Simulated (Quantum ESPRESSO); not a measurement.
# How the smearing moves the magnetism of EuSe, part 2 of 2

Two starts of EuSe are run at each rung of the smearing.

Quantum ESPRESSO 7.5; PBE; plane waves with SSSP 1.3 efficiency PBE potentials, no spin-orbit coupling (settings of the first rung).

So far, largest spin moment in the atom's sphere (μB): step 2 (rung 1, start ferro +) 6.68; step 4 (rung 2, start ferro +) 6.76; step 5 (rung 2, start antiferro q=(0,0,1/2) +-) 6.73; step 6 (rung 3, start ferro +) 6.77; step 7 (rung 3, start antiferro q=(0,0,1/2) +-) 6.75.

### 8. Rung 4, start ferro +

Contents of pw.in:

```
&CONTROL
  calculation = 'scf'
  prefix = 'pwscf'
  outdir = './tmp'
  pseudo_dir = './pseudo'
  disk_io = 'nowf'
/
&SYSTEM
  ibrav = 0
  celldm(1) = 8
  nat = 2
  ntyp = 2
  ecutwfc = 50
  ecutrho = 400
  nbnd = 22
  occupations = 'smearing'
  smearing = 'gaussian'
  degauss = 0.00999582
  nspin = 2
  starting_magnetization(1) = 0.4118
  starting_magnetization(2) = 0
/
&ELECTRONS
  conv_thr = 4d-09
  electron_maxstep = 150
  mixing_beta = 0.3
/
ATOMIC_SPECIES
Eu    151.9640 Eu.paw.z_17.atompaw.wentzcovitch.v1.2.upf
Se     78.9710 Se_pbe_v1.uspp.F.UPF
CELL_PARAMETERS alat
   0.0000000000000    0.7312059023474    0.7312059023474
   0.7312059023474    0.0000000000000    0.7312059023474
   0.7312059023474    0.7312059023474    0.0000000000000
ATOMIC_POSITIONS crystal
Eu      0.0000000000    0.0000000000    0.0000000000
Se      0.5000000000    0.5000000000    0.5000000000
K_POINTS automatic
6 6 6 0 0 0
```

Started as:

```console
$ OMP_NUM_THREADS=1 mpirun -n 2 pw.x -nk 2 -in pw.in > pw.out
```

Output:

```text
     [... lines left out ...]
Program PWSCF v.7.5 starts
     [... lines left out ...]
     number of atoms/cell      =            2
     [... lines left out ...]
     number of electrons       =        23.00
     number of Kohn-Sham states=           22
     kinetic-energy cutoff     =      50.0000  Ry
     charge density cutoff     =     400.0000  Ry
     scf convergence threshold =      4.0E-09
     [... lines left out ...]
     48 Sym. Ops., with inversion, found
     [... lines left out ...]
     number of k points=    16  Gaussian smearing, width (Ry)=  0.0100
     [... lines left out ...]
     iteration # 15     ecut=    50.00 Ry     beta= 0.30
     [... lines left out ...]
     Magnetic moment per site  (integrated on atomic sphere of radius R)
     atom   1 (R=0.302)  charge= 14.7889  magn=  6.7696
     atom   2 (R=0.302)  charge=  5.2362  magn= -0.0643
     [... lines left out ...]
     the Fermi energy is     9.7614 ev
!    total energy              =    -686.44108982 Ry
     estimated scf accuracy    <          2.4E-09 Ry
     smearing contrib. (-TS)   =      -0.00069324 Ry
     [... lines left out ...]
     total magnetization       =     6.97 Bohr mag/cell
     absolute magnetization    =     7.11 Bohr mag/cell
     convergence has been achieved in  15 iterations
```

It took 56 s on 2 MPI ranks of Arm Neoverse V2, shared host; peak memory 0.66 GiB; 1.9 min of CPU time.

This step gave:

```
magnetization  : 6.974 μB
final state    : ferromagnetic
largest moment : 6.770 μB
```

### 9. Rung 4, start antiferro q=(0,0,1/2) +-

Contents of pw.in:

```
&CONTROL
  calculation = 'scf'
  prefix = 'pwscf'
  outdir = './tmp'
  pseudo_dir = './pseudo'
  disk_io = 'nowf'
/
&SYSTEM
  ibrav = 0
  celldm(1) = 8
  nat = 4
  ntyp = 3
  ecutwfc = 50
  ecutrho = 400
  nbnd = 32
  occupations = 'smearing'
  smearing = 'gaussian'
  degauss = 0.00999582
  nspin = 2
  starting_magnetization(1) = 0.4118
  starting_magnetization(2) = -0.4118
  starting_magnetization(3) = 0
/
&ELECTRONS
  conv_thr = 8d-09
  electron_maxstep = 150
  mixing_beta = 0.3
/
ATOMIC_SPECIES
Eu1   151.9640 Eu.paw.z_17.atompaw.wentzcovitch.v1.2.upf
Eu2   151.9640 Eu.paw.z_17.atompaw.wentzcovitch.v1.2.upf
Se     78.9710 Se_pbe_v1.uspp.F.UPF
CELL_PARAMETERS alat
   0.0000000000000    0.7312059023474    0.7312059023474
   0.7312059023474    0.0000000000000    0.7312059023474
   1.4624118046948    1.4624118046948    0.0000000000000
ATOMIC_POSITIONS crystal
Eu1     0.0000000000    0.0000000000    0.0000000000
Eu2     0.0000000000    0.0000000000    0.5000000000
Se      0.5000000000    0.5000000000    0.2500000000
Se      0.5000000000    0.5000000000    0.7500000000
K_POINTS automatic
6 6 3 0 0 0
```

Output:

```text
     [... lines left out ...]
Program PWSCF v.7.5 starts
     [... lines left out ...]
     number of atoms/cell      =            4
     [... lines left out ...]
     number of electrons       =        46.00
     number of Kohn-Sham states=           32
     kinetic-energy cutoff     =      50.0000  Ry
     charge density cutoff     =     400.0000  Ry
     scf convergence threshold =      8.0E-09
     [... lines left out ...]
     12 Sym. Ops., with inversion, found
     [... lines left out ...]
     number of k points=    16  Gaussian smearing, width (Ry)=  0.0100
     [... lines left out ...]
     iteration # 20     ecut=    50.00 Ry     beta= 0.30
     [... lines left out ...]
     Magnetic moment per site  (integrated on atomic sphere of radius R)
     atom   1 (R=0.302)  charge= 14.7885  magn=  6.7428
     atom   2 (R=0.302)  charge= 14.7886  magn= -6.7429
     atom   3 (R=0.302)  charge=  5.2359  magn= -0.0000
     atom   4 (R=0.302)  charge=  5.2359  magn= -0.0000
     [... lines left out ...]
     the Fermi energy is     9.7473 ev
!    total energy              =   -1372.87838171 Ry
     estimated scf accuracy    <          3.3E-09 Ry
     smearing contrib. (-TS)   =      -0.00241612 Ry
     [... lines left out ...]
     total magnetization       =    -0.00 Bohr mag/cell
     absolute magnetization    =    13.93 Bohr mag/cell
     convergence has been achieved in  20 iterations
```

It took 3.7 min on 2 MPI ranks; peak memory 1.3 GiB; 7.4 min of CPU time.

This step gave:

| Item | Value |
| --- | --- |
| magnetization | 0 μB |
| final state | antiferromagnetic |
| largest moment | 6.743 μB |

### 10. Rung 5, start ferro +

Contents of pw.in:

```
&CONTROL
  calculation = 'scf'
  prefix = 'pwscf'
  outdir = './tmp'
  pseudo_dir = './pseudo'
  disk_io = 'nowf'
/
&SYSTEM
  ibrav = 0
  celldm(1) = 8
  nat = 2
  ntyp = 2
  ecutwfc = 50
  ecutrho = 400
  nbnd = 22
  occupations = 'smearing'
  smearing = 'mp'
  degauss = 0.01469973
  nspin = 2
  starting_magnetization(1) = 0.4118
  starting_magnetization(2) = 0
/
&ELECTRONS
  conv_thr = 4d-09
  electron_maxstep = 150
  mixing_beta = 0.3
/
ATOMIC_SPECIES
Eu    151.9640 Eu.paw.z_17.atompaw.wentzcovitch.v1.2.upf
Se     78.9710 Se_pbe_v1.uspp.F.UPF
CELL_PARAMETERS alat
   0.0000000000000    0.7312059023474    0.7312059023474
   0.7312059023474    0.0000000000000    0.7312059023474
   0.7312059023474    0.7312059023474    0.0000000000000
ATOMIC_POSITIONS crystal
Eu      0.0000000000    0.0000000000    0.0000000000
Se      0.5000000000    0.5000000000    0.5000000000
K_POINTS automatic
6 6 6 0 0 0
```

Output:

```text
     [... lines left out ...]
Program PWSCF v.7.5 starts
     [... lines left out ...]
     number of atoms/cell      =            2
     [... lines left out ...]
     number of electrons       =        23.00
     number of Kohn-Sham states=           22
     kinetic-energy cutoff     =      50.0000  Ry
     charge density cutoff     =     400.0000  Ry
     scf convergence threshold =      4.0E-09
     [... lines left out ...]
     48 Sym. Ops., with inversion, found
     [... lines left out ...]
     number of k points=    16  Methfessel-Paxton smearing, width (Ry)=  0.0147
     [... lines left out ...]
     Minimization algorithm failed to find Fermi energy: reverting to bisection
     [... lines left out ...]
     Minimization algorithm failed to find Fermi energy: reverting to bisection
     [... lines left out ...]
     Minimization algorithm failed to find Fermi energy: reverting to bisection
     [... lines left out ...]
     Minimization algorithm failed to find Fermi energy: reverting to bisection
     [... lines left out ...]
     Minimization algorithm failed to find Fermi energy: reverting to bisection
     [... lines left out ...]
     Minimization algorithm failed to find Fermi energy: reverting to bisection
     [... lines left out ...]
     Minimization algorithm failed to find Fermi energy: reverting to bisection
     [... lines left out ...]
     Minimization algorithm failed to find Fermi energy: reverting to bisection
     [... lines left out ...]
     Minimization algorithm failed to find Fermi energy: reverting to bisection
     [... lines left out ...]
     Minimization algorithm failed to find Fermi energy: reverting to bisection
     [... lines left out ...]
     Minimization algorithm failed to find Fermi energy: reverting to bisection
     [... lines left out ...]
     Minimization algorithm failed to find Fermi energy: reverting to bisection
     [... lines left out ...]
     iteration # 16     ecut=    50.00 Ry     beta= 0.30
     [... lines left out ...]
     Minimization algorithm failed to find Fermi energy: reverting to bisection
     [... lines left out ...]
     Magnetic moment per site  (integrated on atomic sphere of radius R)
     atom   1 (R=0.302)  charge= 14.7910  magn=  6.7756
     atom   2 (R=0.302)  charge=  5.2350  magn= -0.0684
     [... lines left out ...]
     the Fermi energy is     9.6845 ev
!    total energy              =    -686.43898170 Ry
     estimated scf accuracy    <          2.8E-10 Ry
     smearing contrib. (-TS)   =       0.00355358 Ry
     [... lines left out ...]
     total magnetization       =     6.98 Bohr mag/cell
     absolute magnetization    =     7.13 Bohr mag/cell
     convergence has been achieved in  16 iterations
```

Wall time 57 s (2 MPI ranks); peak memory 0.66 GiB; 1.9 min of CPU time.

Numbers from this step:

```yaml
magnetization: 6.984 μB
final_state: ferromagnetic
largest_moment: 6.776 μB
```

### 11. Rung 5, start antiferro q=(0,0,1/2) +-

Contents of pw.in:

```
&CONTROL
  calculation = 'scf'
  prefix = 'pwscf'
  outdir = './tmp'
  pseudo_dir = './pseudo'
  disk_io = 'nowf'
/
&SYSTEM
  ibrav = 0
  celldm(1) = 8
  nat = 4
  ntyp = 3
  ecutwfc = 50
  ecutrho = 400
  nbnd = 32
  occupations = 'smearing'
  smearing = 'mp'
  degauss = 0.01469973
  nspin = 2
  starting_magnetization(1) = 0.4118
  starting_magnetization(2) = -0.4118
  starting_magnetization(3) = 0
/
&ELECTRONS
  conv_thr = 8d-09
  electron_maxstep = 150
  mixing_beta = 0.3
/
ATOMIC_SPECIES
Eu1   151.9640 Eu.paw.z_17.atompaw.wentzcovitch.v1.2.upf
Eu2   151.9640 Eu.paw.z_17.atompaw.wentzcovitch.v1.2.upf
Se     78.9710 Se_pbe_v1.uspp.F.UPF
CELL_PARAMETERS alat
   0.0000000000000    0.7312059023474    0.7312059023474
   0.7312059023474    0.0000000000000    0.7312059023474
   1.4624118046948    1.4624118046948    0.0000000000000
ATOMIC_POSITIONS crystal
Eu1     0.0000000000    0.0000000000    0.0000000000
Eu2     0.0000000000    0.0000000000    0.5000000000
Se      0.5000000000    0.5000000000    0.2500000000
Se      0.5000000000    0.5000000000    0.7500000000
K_POINTS automatic
6 6 3 0 0 0
```

Output:

```text
     [... lines left out ...]
Program PWSCF v.7.5 starts
     [... lines left out ...]
     number of atoms/cell      =            4
     [... lines left out ...]
     number of electrons       =        46.00
     number of Kohn-Sham states=           32
     kinetic-energy cutoff     =      50.0000  Ry
     charge density cutoff     =     400.0000  Ry
     scf convergence threshold =      8.0E-09
     [... lines left out ...]
     12 Sym. Ops., with inversion, found
     [... lines left out ...]
     number of k points=    16  Methfessel-Paxton smearing, width (Ry)=  0.0147
     [... lines left out ...]
     Minimization algorithm failed to find Fermi energy: reverting to bisection
     [... lines left out ...]
     Minimization algorithm failed to find Fermi energy: reverting to bisection
     [... lines left out ...]
     Minimization algorithm failed to find Fermi energy: reverting to bisection
     [... lines left out ...]
     Minimization algorithm failed to find Fermi energy: reverting to bisection
     [... lines left out ...]
     Minimization algorithm failed to find Fermi energy: reverting to bisection
     [... lines left out ...]
     Minimization algorithm failed to find Fermi energy: reverting to bisection
     [... lines left out ...]
     Minimization algorithm failed to find Fermi energy: reverting to bisection
     [... lines left out ...]
     Minimization algorithm failed to find Fermi energy: reverting to bisection
     [... lines left out ...]
     iteration # 54     ecut=    50.00 Ry     beta= 0.30
     [... lines left out ...]
     Minimization algorithm failed to find Fermi energy: reverting to bisection
     [... lines left out ...]
     Magnetic moment per site  (integrated on atomic sphere of radius R)
     atom   1 (R=0.302)  charge= 14.7898  magn=  6.7466
     atom   2 (R=0.302)  charge= 14.7897  magn= -6.7466
     atom   3 (R=0.302)  charge=  5.2353  magn=  0.0000
     atom   4 (R=0.302)  charge=  5.2353  magn=  0.0000
     [... lines left out ...]
     the Fermi energy is     9.6997 ev
!    total energy              =   -1372.87297272 Ry
     estimated scf accuracy    <          1.9E-09 Ry
     smearing contrib. (-TS)   =       0.00657877 Ry
     [... lines left out ...]
     total magnetization       =     0.00 Bohr mag/cell
     absolute magnetization    =    13.95 Bohr mag/cell
     convergence has been achieved in  54 iterations
```

Wall time 8.8 min (2 MPI ranks); peak memory 1.3 GiB.

Read from the output:

```
magnetization  : 0 μB
final state    : antiferromagnetic
largest moment : 6.747 μB
```

### 12. Rung 6, start ferro +

Contents of pw.in:

```
&CONTROL
  calculation = 'scf'
  prefix = 'pwscf'
  outdir = './tmp'
  pseudo_dir = './pseudo'
  disk_io = 'nowf'
/
&SYSTEM
  ibrav = 0
  celldm(1) = 8
  nat = 2
  ntyp = 2
  ecutwfc = 50
  ecutrho = 400
  nbnd = 22
  occupations = 'smearing'
  smearing = 'mv'
  degauss = 0.01469973
  nspin = 2
  starting_magnetization(1) = 0.4118
  starting_magnetization(2) = 0
/
&ELECTRONS
  conv_thr = 4d-09
  electron_maxstep = 150
  mixing_beta = 0.3
/
ATOMIC_SPECIES
Eu    151.9640 Eu.paw.z_17.atompaw.wentzcovitch.v1.2.upf
Se     78.9710 Se_pbe_v1.uspp.F.UPF
CELL_PARAMETERS alat
   0.0000000000000    0.7312059023474    0.7312059023474
   0.7312059023474    0.0000000000000    0.7312059023474
   0.7312059023474    0.7312059023474    0.0000000000000
ATOMIC_POSITIONS crystal
Eu      0.0000000000    0.0000000000    0.0000000000
Se      0.5000000000    0.5000000000    0.5000000000
K_POINTS automatic
6 6 6 0 0 0
```

Output:

```text
     [... lines left out ...]
Program PWSCF v.7.5 starts
     [... lines left out ...]
     number of atoms/cell      =            2
     [... lines left out ...]
     number of electrons       =        23.00
     number of Kohn-Sham states=           22
     kinetic-energy cutoff     =      50.0000  Ry
     charge density cutoff     =     400.0000  Ry
     scf convergence threshold =      4.0E-09
     [... lines left out ...]
     48 Sym. Ops., with inversion, found
     [... lines left out ...]
     number of k points=    16  Marzari-Vanderbilt smearing, width (Ry)=  0.0147
     [... lines left out ...]
     Minimization algorithm failed to find Fermi energy: reverting to bisection
     [... lines left out ...]
     Minimization algorithm failed to find Fermi energy: reverting to bisection
     [... lines left out ...]
     Minimization algorithm failed to find Fermi energy: reverting to bisection
     [... lines left out ...]
     Minimization algorithm failed to find Fermi energy: reverting to bisection
     [... lines left out ...]
     Minimization algorithm failed to find Fermi energy: reverting to bisection
[...]
Minimization algorithm failed to find Fermi energy: reverting to bisection
[...]
Minimization algorithm failed to find Fermi energy: reverting to bisection
[...]
Minimization algorithm failed to find Fermi energy: reverting to bisection
     [... lines left out ...]
     Minimization algorithm failed to find Fermi energy: reverting to bisection
     [... lines left out ...]
     Minimization algorithm failed to find Fermi energy: reverting to bisection
     [... lines left out ...]
     Minimization algorithm failed to find Fermi energy: reverting to bisection
     [... lines left out ...]
     Minimization algorithm failed to find Fermi energy: reverting to bisection
     [... lines left out ...]
     Minimization algorithm failed to find Fermi energy: reverting to bisection
     [... lines left out ...]
     iteration # 16     ecut=    50.00 Ry     beta= 0.30
     [... lines left out ...]
     Minimization algorithm failed to find Fermi energy: reverting to bisection
     [... lines left out ...]
     Magnetic moment per site  (integrated on atomic sphere of radius R)
     atom   1 (R=0.302)  charge= 14.7898  magn=  6.7743
     atom   2 (R=0.302)  charge=  5.2345  magn= -0.0694
     [... lines left out ...]
     the Fermi energy is     9.6868 ev
!    total energy              =    -686.43486356 Ry
     estimated scf accuracy    <          6.0E-10 Ry
     smearing contrib. (-TS)   =       0.00966438 Ry
     [... lines left out ...]
     total magnetization       =     6.99 Bohr mag/cell
     absolute magnetization    =     7.13 Bohr mag/cell
     convergence has been achieved in  16 iterations
```

Elapsed: 58 s, on 2 MPI ranks; peak memory 0.67 GiB.

Read from the output:

```
magnetization  : 6.985 μB
final state    : ferromagnetic
largest moment : 6.774 μB
```

### 13. Rung 6, start antiferro q=(0,0,1/2) +-

Contents of pw.in:

```
&CONTROL
  calculation = 'scf'
  prefix = 'pwscf'
  outdir = './tmp'
  pseudo_dir = './pseudo'
  disk_io = 'nowf'
/
&SYSTEM
  ibrav = 0
  celldm(1) = 8
  nat = 4
  ntyp = 3
  ecutwfc = 50
  ecutrho = 400
  nbnd = 32
  occupations = 'smearing'
  smearing = 'mv'
  degauss = 0.01469973
  nspin = 2
  starting_magnetization(1) = 0.4118
  starting_magnetization(2) = -0.4118
  starting_magnetization(3) = 0
/
&ELECTRONS
  conv_thr = 8d-09
  electron_maxstep = 150
  mixing_beta = 0.3
/
ATOMIC_SPECIES
Eu1   151.9640 Eu.paw.z_17.atompaw.wentzcovitch.v1.2.upf
Eu2   151.9640 Eu.paw.z_17.atompaw.wentzcovitch.v1.2.upf
Se     78.9710 Se_pbe_v1.uspp.F.UPF
CELL_PARAMETERS alat
   0.0000000000000    0.7312059023474    0.7312059023474
   0.7312059023474    0.0000000000000    0.7312059023474
   1.4624118046948    1.4624118046948    0.0000000000000
ATOMIC_POSITIONS crystal
Eu1     0.0000000000    0.0000000000    0.0000000000
Eu2     0.0000000000    0.0000000000    0.5000000000
Se      0.5000000000    0.5000000000    0.2500000000
Se      0.5000000000    0.5000000000    0.7500000000
K_POINTS automatic
6 6 3 0 0 0
```

Output:

```text
     [... lines left out ...]
Program PWSCF v.7.5 starts
     [... lines left out ...]
     number of atoms/cell      =            4
     [... lines left out ...]
     number of electrons       =        46.00
     number of Kohn-Sham states=           32
     kinetic-energy cutoff     =      50.0000  Ry
     charge density cutoff     =     400.0000  Ry
     scf convergence threshold =      8.0E-09
     [... lines left out ...]
     12 Sym. Ops., with inversion, found
     [... lines left out ...]
     number of k points=    16  Marzari-Vanderbilt smearing, width (Ry)=  0.0147
     [... lines left out ...]
     Minimization algorithm failed to find Fermi energy: reverting to bisection
     [... lines left out ...]
     Minimization algorithm failed to find Fermi energy: reverting to bisection
     [... lines left out ...]
     Minimization algorithm failed to find Fermi energy: reverting to bisection
     [... lines left out ...]
     Minimization algorithm failed to find Fermi energy: reverting to bisection
     [... lines left out ...]
     Minimization algorithm failed to find Fermi energy: reverting to bisection
     [... lines left out ...]
     Minimization algorithm failed to find Fermi energy: reverting to bisection
     [... lines left out ...]
     iteration #148     ecut=    50.00 Ry     beta= 0.30
     [... lines left out ...]
[key lines of the parts left out:]
total energy              =   -1372.87434928 Ry
total magnetization       =     0.23 Bohr mag/cell
```

It took 24 min on 2 MPI ranks; peak memory 1.3 GiB.

Residual by cycle:

cycle, log10 residual and a bar from the least value:
```
        1        1.2 ##############################
       14       -0.2 
       28       -0.2 #
       41        0.5 ###############
       54        0.3 ############
       67       -0.1 ###
       81       -0.2 
       94        0.0 #####
      107        0.7 ####################
      120        0.1 #######
      134       -0.2 #
      147        0.1 #######
```

The run was cut off at its time limit.

After 147 cycles the residual stands at 1.3.

### 14. The rungs together

Ladder, by row:

```tsv
rung	smearing (eV)	state from the first start	state from the second start	second less first (meV a seeded atom)	moment, first (μB)	moment, second (μB)	CPU time (s)
1	fermi-dirac 0.3	ferromagnetic	antiferromagnetic	6.471	6.68	6.665	584.6
2	fermi-dirac 0.1	ferromagnetic	antiferromagnetic	19.79	6.758	6.733	620.9
3	fermi-dirac 0.025	ferromagnetic	antiferromagnetic	28.97	6.77	6.747	572.3
4	gaussian 0.136	ferromagnetic	antiferromagnetic	25.84	6.77	6.743	558.2
5	methfessel-paxton 0.2	ferromagnetic	antiferromagnetic	33.95	6.776	6.747	1175
```

### 15. Outcome

```json
{
 "range of the largest moment, first start": "6.68 to 6.78 μB; second start 6.67 to 6.75 μB",
 "range of CPU time": "9.3 min to 20 min",
 "range of the energy difference": "6.47 to 34.0 meV a seeded atom"
}
```

**Reading.** Between the smearings the moment of the first start moves by 0.095 μB and the difference by 27 meV; all share one mesh, which a narrow width needs finer. The 4f shell is half filled, so the spin-only picture is fair. Without a U the 4f states are treated as itinerant, which they seldom are.

[Logs and program files are shortened in this print: banners, set-up blocks, solver, clock and traceback lines can be left out without a mark of their own.]

[Logs are printed without paths, hosts, clocks, repeated set-up lines and the standing remarks that a program may print on its own settings, such as how far it seeks lower states.]

[Hosts, paths, dates, database ids (printed as entryN), source tags and the programs' standing remarks are cut or masked in the printed files.]

[Where a cell is said to come from a database of computed structures, the database is the Materials Project.]
